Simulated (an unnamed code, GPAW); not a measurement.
**CSeO (model structure): second-harmonic generation and kin**

Wanted: χ(2) of CSeO (model structure) below and across the gap. The structure is a model built here, which may or may not match a known phase. It was built so: All S replaced by Se in the R3m structure of CSO. The cell is first relaxed with the unnamed code.

Calculated with GPAW 26.7.0; DFT, LDA, plane-wave PAW (GPAW data sets), scalar-relativistic, independent-particle second-harmonic generation.

## (1) Starting point

The structure is trigonal, space group R3m (No. 160). Conventional cell: a = 6.948 Å, b = 6.948 Å, c = 6.402 Å, α = 90.00°, β = 90.00°, γ = 120.00°. Nearest to Se lie 1 C at 1.64 Å. Nearest to O lie 1 C at 1.24 Å. Nearest to C lie 1 O at 1.24 Å and 1 Se at 1.64 Å. All S replaced by Se in the R3m structure of CSO. Farther neighbours and most contacts between anions are not listed.

Structure file:

```cif
data_structure
_symmetry_space_group_name_H-M 'R3m:H'
_symmetry_Int_Tables_number 160
_cell_length_a 6.9480
_cell_length_b 6.9480
_cell_length_c 6.4024
_cell_angle_alpha 90.000
_cell_angle_beta 90.000
_cell_angle_gamma 120.000
_cell_volume 267.67
loop_
_atom_site_label
_atom_site_type_symbol
_atom_site_symmetry_multiplicity
_atom_site_Wyckoff_symbol
_atom_site_fract_x
_atom_site_fract_y
_atom_site_fract_z
_atom_site_occupancy
Se1 Se 3 a 0.00000 0.00000 0.54100 1
O1 O 3 a 0.00000 0.00000 0.99149 1
C1 C 3 a 0.00000 0.00000 0.79770 1
```

## (2) Relaxation

The structure was built or cut out here, so it is relaxed before any spectrum is computed.

This step: DFT, LDA, plane-wave PAW, default files, scalar-relativistic, relaxation (unnamed code).

Input file input.yaml:

```yaml
crystal:
  lattice:
    - [3.4740248617, 2.005729189, 2.1341168]
    - [-3.4740248617, 2.005729189, 2.1341168]
    - [0.0, -4.0114583781, 2.1341168]
  atoms:
    - { symbol: Se, position: [0.541004, 0.541004, 0.541004] }
    - { symbol: O, position: [0.991493, 0.991493, 0.991493] }
    - { symbol: C, position: [0.797703, 0.797703, 0.797703] }
kpoints:
  mp_grid: { grid: [5, 5, 5] }
scf:
  occupations: { method: fermi_dirac, width: 0.05 }
hamiltonian:
  xc: lda
output:
  forces: true
  stress: true
relax:
  f_tol: 0.02
  max_steps: 50
  cell: {}
```

On the command line:

```sh
> dft run input.yaml --threads 1 --pin off --max-ram 4096MiB --backend cpu --events-out ev --progress --plain --runs-dir out
```

Numbers of over 12 decimals in the logs are rounded to 6 here.

What it wrote:

```text
Engine: dft, aarch64-unknown-linux-gnu
Pseudopotentials: kind: paw
Pseudopotential: Se, paw, valence charge 16, recommended cutoff 420 eV (normal), Se.paw
Pseudopotential: O, paw, valence charge 6, recommended cutoff 420 eV (normal), O.paw
Pseudopotential: C, paw, valence charge 4, recommended cutoff 420 eV (normal), C.paw
Functional definition: SPW92
  exchange = slater_x
  correlation = pw_c
[...]
F+E_penalty+E_count = -6179.46139190 eV   max|allowed force component| = 4.185e-4 eV/Å   (the final SCF, on the basis selected at the relaxed cell)
  cell:  # Å, volume = 60.1807 Å³
    - [3.007016, 1.736102, 1.921298]
    - [-3.007016, 1.736102, 1.921298]
    - [0, -3.472203, 1.921298]
  atoms:
    - { symbol: Se, position: [0.513142, 0.513142, 0.513142] }
    - { symbol: O, position: [1.009143, 1.009143, 1.009143] }
    - { symbol: C, position: [0.807914, 0.807914, 0.807914] }
[key lines of the parts left out:]
SCF converged after 6 iterations
Free energy (F): -6179.461392 eV
Fermi energy:    3.876978 eV
P = ⅓ Tr σ = -0.0174 GPa (-0.174 kbar)
```

It took 38 s on 1 thread of Arm Neoverse V1, shared host; peak memory 0.34 GiB.

The steps of the relaxation:

```
step  energy less that of the first step (eV)  largest force component (eV/Å)  pressure (GPa)  volume (Å³)
   1                                   0.0000                          7.6734           -3.27        89.22
   2                                  -0.3232                          2.9949           -0.88        82.37
   3                                  -0.4209                          1.1235            0.89        72.94
   4                                  -0.4504                          0.5698            0.13        68.38
   5                                  -0.4670                          0.2459           -0.49        64.95
   6                                  -0.4758                          0.1546           -0.14        62.30
   7                                  -0.4753                          0.0148            0.03        62.74
   8                                  -0.4748                          0.0298           -0.04        62.96
   9                                  -0.4748                          0.0010            0.00        62.95
 10*                                  -0.4597                          0.0110           -0.36        62.95
  11                                  -0.4648                          0.0027           -0.19        61.80
  12                                  -0.4670                          0.0016           -0.06        61.13
  13                                  -0.4681                          0.0011            0.00        60.76
 14*                                  -0.4631                          0.0006           -0.10        60.76
  15                                  -0.4649                          0.0008            0.00        60.18
 16*                                  -0.4634                          0.0004           -0.02        60.18
```

Relaxation steps marked * repeat the geometry before them on a plane-wave basis chosen anew for their cell, so energy and pressure can jump there.

The run keeps the 6 symmetry operations that it works with, so distortions that break them were not tested.

| cell as run | before | after | change |
| --- | --- | --- | --- |
| a (Å) | 4.544 | 3.968 | -12.7 % |
| b (Å) | 4.544 | 3.968 | -12.7 % |
| c (Å) | 4.544 | 3.968 | -12.7 % |
| α (°) | 99.74 | 98.53 | -1.2 % |
| β (°) | 99.74 | 98.53 | -1.2 % |
| γ (°) | 99.74 | 98.53 | -1.2 % |
| volume (Å³/atom) | 29.74 | 20.06 | -32.5 % |

The atoms that moved most (Å, as changes of fractional coordinates times the final cell):

| atom | dx | dy | dz | length |
| --- | --- | --- | --- | --- |
| Se1 | 0.000 | 0.000 | -0.161 | 0.161 |
| O2 | 0.000 | 0.000 | 0.102 | 0.102 |
| C3 | 0.000 | 0.000 | 0.059 | 0.059 |

The relaxed structure:

```xyz
3
Lattice="3.0070 1.7361 1.9213 -3.0070 1.7361 1.9213 0.0000 -3.4722 1.9213" Properties=species:S:1:pos:R:3 pbc="T T T"
Se    0.0000    0.0000    2.9577
O     0.0000    0.0000    5.8166
C     0.0000    0.0000    4.6567
```

The relaxation ends with a largest force component of 4.2e-4 eV/Å and a pressure of -0.02 GPa.

## (3) Ground state

First the ground state: is it a metal or has it a gap?

This step: DFT, LDA, plane-wave PAW (GPAW data sets), scalar-relativistic, ground state (GPAW 26.7.0).

Input file gs.py:

```python
from ase import Atoms
from ase.dft.bandgap import bandgap
from gpaw import GPAW, PW, FermiDirac

atoms = Atoms(['Se', 'O', 'C'],
              cell=[[3.007016417764, 1.736101738237, 1.921297797415],
                    [-3.007016417764, 1.736101738237, 1.921297797415],
                    [0.000000000000, -3.472203476524, 1.921297797370]],
              scaled_positions=[[0.513142435000, 0.513142435000, 0.513142435000],
                                [0.009143298400, 0.009143298400, 0.009143298400],
                                [0.807914266600, 0.807914266600, 0.807914266600]],
              pbc=[True, True, True])
atoms.calc = GPAW(mode=PW(400), xc='LDA', kpts={'size': (6, 6, 6), 'gamma': True},
                  occupations=FermiDirac(0.05), maxiter=150, txt='gs.txt')
print('energy (eV)', atoms.get_potential_energy())
print('Fermi level (eV)', atoms.calc.get_fermi_level())
print('valence electrons', atoms.calc.get_number_of_electrons())
print('gap (eV)', bandgap(atoms.calc, output=None)[0])
print('direct gap (eV)', bandgap(atoms.calc, direct=True, output=None)[0])
atoms.calc.write('gs.gpw')
```

On the command line:

```sh
> OMP_NUM_THREADS=1 python gs.py
```

What it wrote:

```text
__  _  _
 | _ |_)|_||  |
 |__||  | ||/\| - 26.7.0

Versions:
  Python: 3.12.14
  ASE:    3.29.0
  Numpy:  2.5.5
  Scipy:  1.18.1
  Libxc:  7.0.0

Input parameters:
  mode=PW(ecut=400.0),
  kpts=MonkhorstPack(size=(6, 6, 6), gamma=True),
  maxiter=150,
  occupations=Occupations(name='fermi-dirac', width=0.05, fixmagmom=False),
  xc=XC(name='LDA')

Diagonalizing LCAO Hamiltonian
Converting LCAO to pw mode

       C

[...]
|         10 |         5.247 |     0.000 |
|         11 |         8.619 |     0.000 |

Gap: 3.542 eV
Transition (v -> c):
  (s=0, k=19, n=7, [0.50, 0.00, 0.00]) -> (s=0, k=0, n=8, [0.00, 0.00, 0.00])
Direct/indirect transitions are different
Direct gap: 3.818 eV
Transition at: (s=0, k=0, n=7, [0.00, 0.00, 0.00])

--- standard output ---
energy (eV) -18.671237
Fermi level (eV) 2.206967
valence electrons 16.0
gap (eV) 3.541887
direct gap (eV) 3.817862
[key lines of the parts left out:]
Converged in 10 steps
Free energy:     -18.671237
dipole moment: (0.000000, 0.000000, -13.158553)  # |e|*Ang
```

This step gave:

* energy: -18.67 eV
* Fermi energy: 2.207 eV
* gap on the k-mesh: 3.542 eV
* direct gap on the mesh: 3.818 eV
* electrons: 16

There is a gap, 3.54 eV on this mesh (points off the mesh can give less).

## (4) Momentum matrix elements

Second-order sums need momentum matrix elements between all pairs of bands on a mesh that isn't folded by the point group.

This step: DFT, LDA, plane-wave PAW (GPAW data sets), scalar-relativistic, bands at fixed density, momentum matrix elements (GPAW 26.7.0).

Input file nlo.py:

```python
from ase.dft.bandgap import bandgap
from gpaw import GPAW, FermiDirac
from gpaw.nlopt.matrixel import make_nlodata

calc = GPAW('gs.gpw').fixed_density(kpts={'size': (8, 8, 8), 'gamma': False}, nbands=27, convergence={'bands': 21},
                                    occupations=FermiDirac(0.001), symmetry={'point_group': False, 'time_reversal': True}, txt='nlo.txt')
print('gap (eV)', bandgap(calc, output=None)[0])
print('direct gap (eV)', bandgap(calc, direct=True, output=None)[0])
print('top band over the Fermi level (eV)', min(calc.get_eigenvalues(kpt=k)[20] for k in range(len(calc.get_ibz_k_points()))) - calc.get_fermi_level())
calc.write('nlo.gpw', mode='all')
make_nlodata('nlo.gpw', ni=0, nf=21).write('mml.npz')
```

On the command line:

```sh
> OMP_NUM_THREADS=1 python nlo.py
```

What it wrote:

```text
Diagonalizing LCAO Hamiltonian
Converting LCAO to pw mode
convergence criteria:
- Maximum integral of absolute [eigenst]ate change: 4e-08 eV^2 / valence electron
maximum number of iterations: 150

SCF iterations
|iter     |      energy | eigst |  dens |
|iter:   1||             | +2.59 |       |
|iter:   2||             | +1.22 |       |
|iter:   3||             | -0.66 |       |
|iter:   4||             | -2.30 |       |
|iter:   5||             | -3.91 |       |
|iter:   6||             | -5.26 |       |
|iter:   7||             | -6.81 |       |
[...]
Versions:
  Python: 3.12.14
  ASE:    3.29.0
  Numpy:  2.5.5
  Scipy:  1.18.1
  Libxc:  7.0.0

Input parameters:
  mode=PW(ecut=400.0),
  convergence={'bands': 21},
  gpts=array([20, 20, 20]),
  kpts=MonkhorstPack(size=(8, 8, 8), gamma=False),
  maxiter=150,
  nbands=27,
  occupations=Occupations(name='fermi-dirac', width=0.001, fixmagmom=False),
  parallel={},
  symmetry=Symmetry(point_group=False),
  xc=XC(name='LDA')

--- standard output ---
gap (eV) 3.552063
direct gap (eV) 3.773576
top band over the Fermi level (eV) 16.348125
Calculating momentum matrix elements for spin channel 0.
```

This step gave:

* direct gap on the mesh: 3.774 eV

## (5) Second-harmonic generation

The second-order response, which needs sums over three bands.

This step: DFT, LDA, plane-wave PAW (GPAW data sets), scalar-relativistic, independent-particle second-harmonic generation (GPAW 26.7.0).

Input file shg.py:

```python
import numpy as np
from gpaw.mpi import world
from gpaw.nlopt.basic import NLOData
from gpaw.nlopt.shg import get_shg

nlodata = NLOData.load('mml.npz', comm=world)
w = np.linspace(0.05, 6, 121)
for pol in ['xxy', 'xxz', 'zxx', 'zzz']:
    x = get_shg(nlodata, freqs=w, eta=0.1, pol=pol, eshift=0.5, gauge='lg', out_name=f'shg_{pol}.npy')
    np.savetxt(f'shg_{pol}.txt', np.c_[w, x[1].real * 1e12, x[1].imag * 1e12], fmt='%.5g', header='eV, Re and Im chi(2) in pm/V')
```

On the command line:

```sh
> OMP_NUM_THREADS=1 python shg.py
```

What it wrote:

```text

--- standard output ---
Calculating SHG spectrum (in 1 cores).
Calculation in the lg gauge for element xxy.

Calculating SHG spectrum (in 1 cores).
Calculation in the lg gauge for element xxz.

Calculating SHG spectrum (in 1 cores).
Calculation in the lg gauge for element zxx.

Calculating SHG spectrum (in 1 cores).
Calculation in the lg gauge for element zzz.
```

Numbers from this step:

| Quantity | Value |
| --- | --- |
| largest chi(2) component at low energy | 114.0 pm/V |
| largest chi(2) at a resonance | 1340 pm/V |

The |χ(2)(−2ω;ω,ω)| by pump photon energy:

```csv
pump photon energy (eV),xxy (pm/V),xxz (pm/V),zxx (pm/V),zzz (pm/V)
0.5,6.64,4.32,67.6,121
1.0,8.40,2.83,78.2,147
1.5,13.5,2.65,107,220
2.0,37.6,28.1,237,537
2.5,60.9,87.8,212,746
3.0,37.4,86.0,92.4,489
3.5,27.0,79.9,65.2,465
4.0,38.9,100,45.9,521
4.5,155,398,37.0,1322
5.0,38.9,99.2,33.6,181
5.5,39.0,85.7,13.9,298
6.0,33.3,21.4,19.9,136
```

## (6) Broadening in the shift current, 0.2 eV

The broadening is typed; it stands in for lifetimes and for the finite mesh, and it sets peak heights.

This step: DFT, LDA, plane-wave PAW (GPAW data sets), scalar-relativistic, independent-particle shift current (GPAW 26.7.0).

Input file shift.py:

```python
import numpy as np
from ase.units import Ha
from gpaw.mpi import world
from gpaw.nlopt.basic import NLOData
from gpaw.nlopt.shift import get_shift

nlodata = NLOData.load('mml.npz', comm=world)
w = np.linspace(0.0, 8, 121)
for pol in ['xxy', 'xxz']:
    x = get_shift(nlodata, freqs=w, eta=0.2, pol=pol, eshift=0.5 / Ha, Etol=0.01, out_name=f'shift_{pol}.npy')
    np.savetxt(f'shift_{pol}.txt', np.c_[w, x[1].real * 1e6], fmt='%.5g', header='eV, sigma in uA/V^2')
```

On the command line:

```sh
> OMP_NUM_THREADS=1 python shift.py
```

What it wrote:

```text

--- standard output ---
Calculating shift current (in 1 cores).
Calculation for element xxy.

Calculating shift current (in 1 cores).
Calculation for element xxz.
```

Read-outs, printed or worked out from the files:

* largest shift conductivity in size: 18.04 uA/V²

Table of shift-current conductivity by photon energy; values in uA/V²:

| photon energy (eV) | xxy | xxz |
| --- | --- | --- |
| 0.0 | 0 | 0 |
| 0.2 | 0.00553 | 0.0133 |
| 0.4 | 0.0112 | 0.0268 |
| 0.6 | 0.0172 | 0.0409 |
| 0.8 | 0.0236 | 0.0558 |
| 1.0 | 0.0307 | 0.0719 |
| 1.2 | 0.0388 | 0.0895 |
| 1.4 | 0.0481 | 0.109 |
| 1.6 | 0.0590 | 0.132 |
| 1.8 | 0.0722 | 0.158 |
| 2.0 | 0.0883 | 0.189 |
| 2.2 | 0.109 | 0.226 |
| 2.4 | 0.135 | 0.272 |
| 2.6 | 0.169 | 0.330 |
| 2.8 | 0.217 | 0.406 |
| 3.0 | 0.284 | 0.507 |
| 3.2 | 0.384 | 0.650 |
| 3.4 | 0.544 | 0.861 |
| 3.6 | 0.821 | 1.20 |
| 3.8 | 1.37 | 1.78 |
| 4.0 | 2.67 | 2.98 |
| 4.2 | 6.38 | 5.92 |
| 4.4 | 10.9 | 13.7 |
| 4.6 | 9.44 | 18.0 |
| 4.8 | 7.64 | 15.4 |
| 5.0 | 6.36 | 13.7 |
| 5.2 | 4.91 | 12.9 |
| 5.4 | 3.03 | 12.3 |
| 5.6 | 0.800 | 13.0 |
| 5.8 | -0.0173 | 10.5 |
| 6.0 | 0.129 | 8.39 |
| 6.2 | 0.326 | 6.51 |
| 6.4 | 0.496 | 5.60 |
| 6.6 | 0.761 | 5.10 |
| 6.8 | 0.750 | 4.36 |
| 7.0 | 0.458 | 3.49 |
| 7.2 | 0.0400 | 2.52 |
| 7.4 | -0.371 | 2.11 |
| 7.6 | -0.915 | 1.80 |
| 7.8 | -1.56 | 1.21 |
| 8.0 | -1.74 | 0.744 |

## (7) Summary of results

| Item | Value |
| --- | --- |
| largest chi(2) component at low energy (second-harmonic generation, zzz, scissors 0.5 eV) | 114 pm/V |
| largest shift conductivity in size (broadening in the shift current, 0.2 eV, scissors 0.5 eV) | 18.0 uA/V² |

In words: The largest component at low energy is 114 pm/V with a scissors shift of 0.5 eV; the highest resonance of the components run reaches 1340 pm/V on the program's fine grid, a height that hangs on mesh and broadening. Heights and fine structure depend on the k-mesh and the broadening typed. These are independent-particle sums without local fields or excitons; the scissors shift is typed, and χ(2) falls as the gap grows. Second-order sums converge slowly in k, and this mesh is coarse, so single components can be off by a large factor. Besides steps told in other documents, this task had 1 run with a known fault of program or setting; those not told in a step above aren't shown.

[Machine, clock and banner lines and Python warnings are left out of the logs.]

[Logs are printed without paths, hosts, clocks, repeated set-up lines and the standing remarks that a program may print on its own settings, such as how far it seeks lower states.]

[Hosts, paths, dates, database ids (printed as entryN), source tags and the programs' standing remarks are cut or masked in the printed files.]
